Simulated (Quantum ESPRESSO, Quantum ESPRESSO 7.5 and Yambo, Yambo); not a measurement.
**Excitons of LiBr (Fm-3m) on ever denser meshes**

Wanted: excitons and ε₂ of LiBr (Fm-3m), with cost.

Method: PBE and many-body steps on it, plane waves, in Quantum ESPRESSO 7.5 and Yambo 5.3.0.

## 1. The starting structure

The structure is cubic, space group Fm-3m (No. 225). Conventional cell: a = 5.501 Å, b = 5.501 Å, c = 5.501 Å, α = 90.00°, β = 90.00°, γ = 90.00°. Nearest to Li lie 6 Br at 2.75 Å. Br has 6 Li at 2.75 Å nearest. Farther neighbours and most contacts between anions are not listed.

The cell and positions come from the Crystallography Open Database and are kept as given unless a step says otherwise.

## 2. Empty states on the mesh, 4×4×4 mesh, 104 bands

This step: Quantum ESPRESSO 7.5; DFT, PBE, plane waves, norm-conserving pseudopotentials.

The sums over transitions need many empty states on a uniform mesh; this step solves for them.

File pw.in:

```
&control
  calculation = 'nscf'
  prefix = 'x'
  outdir = 'o'
  pseudo_dir = 'pseudo'
/
&system
  ibrav = 0
  nat = 2
  ntyp = 2
  ecutwfc = 76.0
  nbnd = 104
  force_symmorphic = .true.
/
&electrons
  conv_thr = 1e-9
  electron_maxstep = 80
  diago_full_acc = .true.
  diago_thr_init = 5e-6
/
ATOMIC_SPECIES
  Li 6.94 Li.upf
  Br 79.904 Br.upf
CELL_PARAMETERS angstrom
  0.0000000000 2.7506500000 2.7506500000
  2.7506500000 0.0000000000 2.7506500000
  2.7506500000 2.7506500000 0.0000000000
ATOMIC_POSITIONS crystal
  Li 0.0000000000 0.0000000000 0.0000000000
  Br 0.5000000000 0.5000000000 0.5000000000
K_POINTS automatic
  4 4 4 0 0 0
```

Run with:

```console
$ OMP_NUM_THREADS=1 mpirun -n 4 pw.x -nk 4 -in pw.in > pw.out
```

The log of the run:

```text
Program PWSCF v.7.5 starts

     This program is part of the open-source Quantum ESPRESSO suite
     for quantum simulation of materials; please cite
         "P. Giannozzi et al., J. Phys.:Condens. Matter 21 395502 (2009);
         "P. Giannozzi et al., J. Phys.:Condens. Matter 29 465901 (2017);
         "P. Giannozzi et al., J. Chem. Phys. 152 154105 (2020);
     in publications or presentations arising from this work. More details at

     Atomic positions and unit cell read from directory:
     o/x.save/

     Message from routine setup:
[...]
k =-0.3536-0.3536 0.3536 (  3142 PWs)   bands (ev):

[...]
88.8228  88.8228  89.3939  90.5695  91.6243  91.6243  91.7401  92.5490
    95.0319  95.0319  95.0492  95.0492  97.6191  97.7844  97.8386  97.8386

          k = 0.3536 0.0000 0.0000 (  3122 PWs)   bands (ev):

     [... further k-points ...]

     highest occupied, lowest unoccupied level (ev):     3.6882    8.6263

     XML data file, pseudopotentials, collected wavefunctions

=------------------------------------------------------------------------------=
   JOB DONE.
=------------------------------------------------------------------------------=
```

Elapsed: 6.3 s, on 4 MPI ranks of Arm Neoverse V1, shared host; peak memory 0.31 GiB; 25 s of CPU time.

This step gave:

```yaml
gap: 4.938 eV
k_of_the_valence_top: 0, 0, 0
k_of_the_conduction_bottom: 0, 0, 0
least_direct_gap: 4.938 eV
k_points_computed: 8
lowest_point_of_the_top_converged_band_above_the_valence_top: 91.8392 eV
```

On this mesh the gap is 4.938 eV.

The density comes from a self-consistent run that is not shown.

## 3. Conversion and set-up

This step: Yambo 5.3.0; conversion and set-up on PBE, plane waves, norm-conserving pseudopotentials.

The states are converted to the many-body program's format and the q mesh is built.

Run with:

```console
$ (cd o/x.save; p2y > p2y.log; mv SAVE ../..); yambo > setup.log
```

The log of the run:

```text
 Yambo, version 5.3.0

 [02] CORE Variables Setup
 =========================

  [02.01] Unit cells
  ==================

  Cell kind             :  FCC
  Atoms in the cell     :  Li  Br
  number of Li atoms    :  1
  number of Br atoms    :  1

  List of atomic masses
  Mass of Li    :  6.940000
  Mass of Br    :  79.90400

  List of atomic coordinates    : [cc]
  Li1       :  0.000000  0.000000  0.000000  order 1
  Br1       :  5.197975  5.197975  5.197975  order 2

  Alat factors          :  5.197975  5.197975  5.197975 [a.u.]
  Direct lattice volume :  280.8876 [a.u.]
[...]
==========================================

 IBZ Q-points                                      :   8
 BZ  Q-points                                      :   64

 K/Q-points units:
 rlu = crystal or reduced units; cc = cartesian coordinates; iku = interal k-units

 Q [1]          [rlu]:  0.000000  0.000000  0.000000
 Q [2]          [rlu]: -0.97745E-17 -0.97745E-17  0.25000
 Q [3]          [rlu]:  0.19549E-16  0.19549E-16 -0.50000
[...]
Q [7]          [rlu]: -0.25816E-17 -0.50000     -0.50000
 Q [8]          [rlu]:  0.250000 -0.500000 -0.250000

  [03.01] X indexes
  =================

   [03.01.01] Sigma indexes
   ========================

 [06] Game Over & Game summary
```

## 4. Screening and self-energy, 4×4×4 mesh, 104 bands, screening to 163.3 eV

G0W0 replaces the xc potential by the self-energy, built once from these orbitals. Only a window of levels is corrected, while the sums run over the empty bands that the input names.

This step: G0W0 on PBE, plane waves, norm-conserving pseudopotentials.

File gw1.in:

```
HF_and_locXC
gw0
dyson
ppa
em1d
rim_cut
RandQpts= 1000000
RandGvec= 1 RL
EXXRLvcs= 76 Ry
VXCRLvcs= 304 Ry
Chimod= "HARTREE"
% BndsRnXp
 1 | 104 |
%
NGsBlkXp= 12 Ry
% LongDrXp
 1 | 1 | 1 |
%
% GbndRnge
 1 | 104 |
%
DysSolver= "n"
ExtendOut
PPAPntXp= 27.21138 eV
% QPkrange
 1 | 1 | 9 | 12 |
%
```

Run with:

```console
$ OMP_NUM_THREADS=1 mpirun -n 4 yambo -F gw1.in -J gw1 -C gw1 > gw1.log
```

The log of the run:

```text
 Yambo, version 5.3.0

 [02] CORE Variables Setup
 =========================

  [... cell, symmetries and grids as in the set-up ...]

  [02.05] Energies & Occupations
  ==============================

  [X] === General ===
  [X] Electronic Temperature                        :  0.000000  0.000000 [eV K]
  [X] Bosonic    Temperature                        :  0.000000  0.000000 [eV K]
  [X] Finite Temperature mode                       : no
  [X] El. density                                   :  0.48050E+24 [cm-3]
[...]
Sx RL components                                 :   3215

   QP @ state[ 1 ] K range                          :  1  1
   QP @ state[ 1 ] b range                          :   9  12
   GF energies kind                                 : Perdew, Burke & Ernzerhof(X)+Perdew, Burke & Ernzerhof(C)
   GF WF`s kind                                     : Perdew, Burke & Ernzerhof(X)+Perdew, Burke & Ernzerhof(C)
   Xs energies kind                                 : Perdew, Burke & Ernzerhof(X)+Perdew, Burke & Ernzerhof(C)
   Xs WF`s kind                                     : Perdew, Burke & Ernzerhof(X)+Perdew, Burke & Ernzerhof(C)

 [11] Game Over & Game summary
```

Numbers from this step:

| Item | Value |
| --- | --- |
| G0W0 gap on the points computed | 7.834 eV |
| starting gap on the mesh | 4.938 eV |
| k of the valence top | 0, 0, 0 |
| k of the conduction bottom | 0, 0, 0 |
| least direct G0W0 gap on the computed points | 7.834 eV |

The gap on the mesh goes from 4.94 eV to 7.83 eV, a correction of +2.90 eV.

The gap opens by 2.896 eV; the next steps shift the empty bands rigidly by 2.896 eV. The exciton steps add spin-orbit coupling, which this shift does not hold.

## 5. Empty states on the mesh, 4×4×4 mesh, 38 bands

This step: Quantum ESPRESSO 7.5; DFT, PBE with spin-orbit coupling, plane waves, norm-conserving pseudopotentials.

Changes to pw.in since step 2:

```diff
@@ -11,4 +11,6 @@
   ecutwfc = 76.0
-  nbnd = 104
+  nbnd = 38
   force_symmorphic = .true.
+  noncolin = .true.
+  lspinorb = .true.
 /
```

Run with:

```console
$ OMP_NUM_THREADS=1 mpirun -n 4 pw.x -nk 4 -in pw.in > pw.out
```

The log of the run:

```text
[banner, memory and clock lines left out]
Program PWSCF v.7.5 starts

     Atomic positions and unit cell read from directory:
     o/x.save/

     Message from routine setup:
     using ibrav=0 with symmetry is DISCOURAGED, use correct ibrav instead

     G-vector sticks info

     bravais-lattice index     =            0
     lattice parameter (alat)  =       7.3510  a.u.
     unit-cell volume          =     280.8876 (a.u.)^3
     number of atoms/cell      =            2
     number of atomic types    =            2
     number of electrons       =        20.00
[...]
k = 0.1768 0.1768-0.1768 (  3134 PWs)   bands (ev):

[...]
16.6890  16.6890  21.4906  21.4907  21.5221  21.5222

          k =-0.3536-0.3536 0.3536 (  3142 PWs)   bands (ev):

[...]
3.2632   3.2632   3.6021   3.6021   9.3204   9.3204  11.8015  11.8015
    11.8093  11.8093  15.4416  15.4416  17.7479  17.7479  19.4933  19.4933
    19.4947  19.4947  20.3000  20.3000  21.3308  21.3310

          k = 0.3536 0.0000 0.0000 (  3122 PWs)   bands (ev):

     [... further k-points ...]

     highest occupied, lowest unoccupied level (ev):     3.8688    8.6300

     XML data file, pseudopotentials, collected wavefunctions
```

Elapsed: 3.5 s, on 4 MPI ranks; peak memory 0.29 GiB.

Numbers from this step:

```yaml
gap: 4.761 eV
k_of_the_valence_top: 0, 0, 0
k_of_the_conduction_bottom: 0, 0, 0
least_direct_gap: 4.761 eV
k_points_computed: 8
lowest_point_of_the_top_converged_band_above_the_valence_top: 13.06 eV
```

On this mesh the gap is 4.761 eV.

The density comes from a self-consistent run that is not shown, made with spin-orbit coupling and fully relativistic files.

## 6. Conversion and set-up

This step: Yambo 5.3.0; conversion and set-up on PBE with spin-orbit coupling, plane waves, norm-conserving pseudopotentials.

Run with:

```console
$ (cd o/x.save; p2y > p2y.log; mv SAVE ../..); yambo > setup.log
```

The log of the run:

```text
 Yambo, version 5.3.0

 [02] CORE Variables Setup
 =========================

  [02.01] Unit cells
  ==================

  Cell kind             :  FCC
  Atoms in the cell     :  Li  Br
  number of Li atoms    :  1
  number of Br atoms    :  1

  List of atomic masses
  Mass of Li    :  6.940000
  Mass of Br    :  79.90400

  List of atomic coordinates    : [cc]
  Li1       :  0.000000  0.000000  0.000000  order 1
  Br1       :  5.197975  5.197975  5.197975  order 2

  Alat factors          :  5.197975  5.197975  5.197975 [a.u.]
  Direct lattice volume :  280.8876 [a.u.]
[...]
==========================================

 IBZ Q-points                                      :   8
 BZ  Q-points                                      :   64

 K/Q-points units:
 rlu = crystal or reduced units; cc = cartesian coordinates; iku = interal k-units

 Q [1]          [rlu]:  0.000000  0.000000  0.000000
 Q [2]          [rlu]: -0.97745E-17 -0.97745E-17  0.25000
 Q [3]          [rlu]:  0.19549E-16  0.19549E-16 -0.50000
[...]
Q [7]          [rlu]: -0.25816E-17 -0.50000     -0.50000
 Q [8]          [rlu]:  0.250000 -0.500000 -0.250000

  [03.01] X indexes
  =================

   [03.01.01] Sigma indexes
   ========================

 [06] Game Over & Game summary
```

(Part 1 of 3 ends here.)

[Paths, hosts, dates, memory and timing lines, banners, echoed tables and standing remarks are left out of the program output.]

[Logs are printed without paths, hosts, clocks, repeated set-up lines and the standing remarks that a program may print on its own settings, such as how far it seeks lower states.]

[Runs of the session that timed out or met a known fault of the program may be left out.]

[Hosts, paths, dates, database ids (printed as entryN), source tags and the programs' standing remarks are cut or masked in the printed files.]
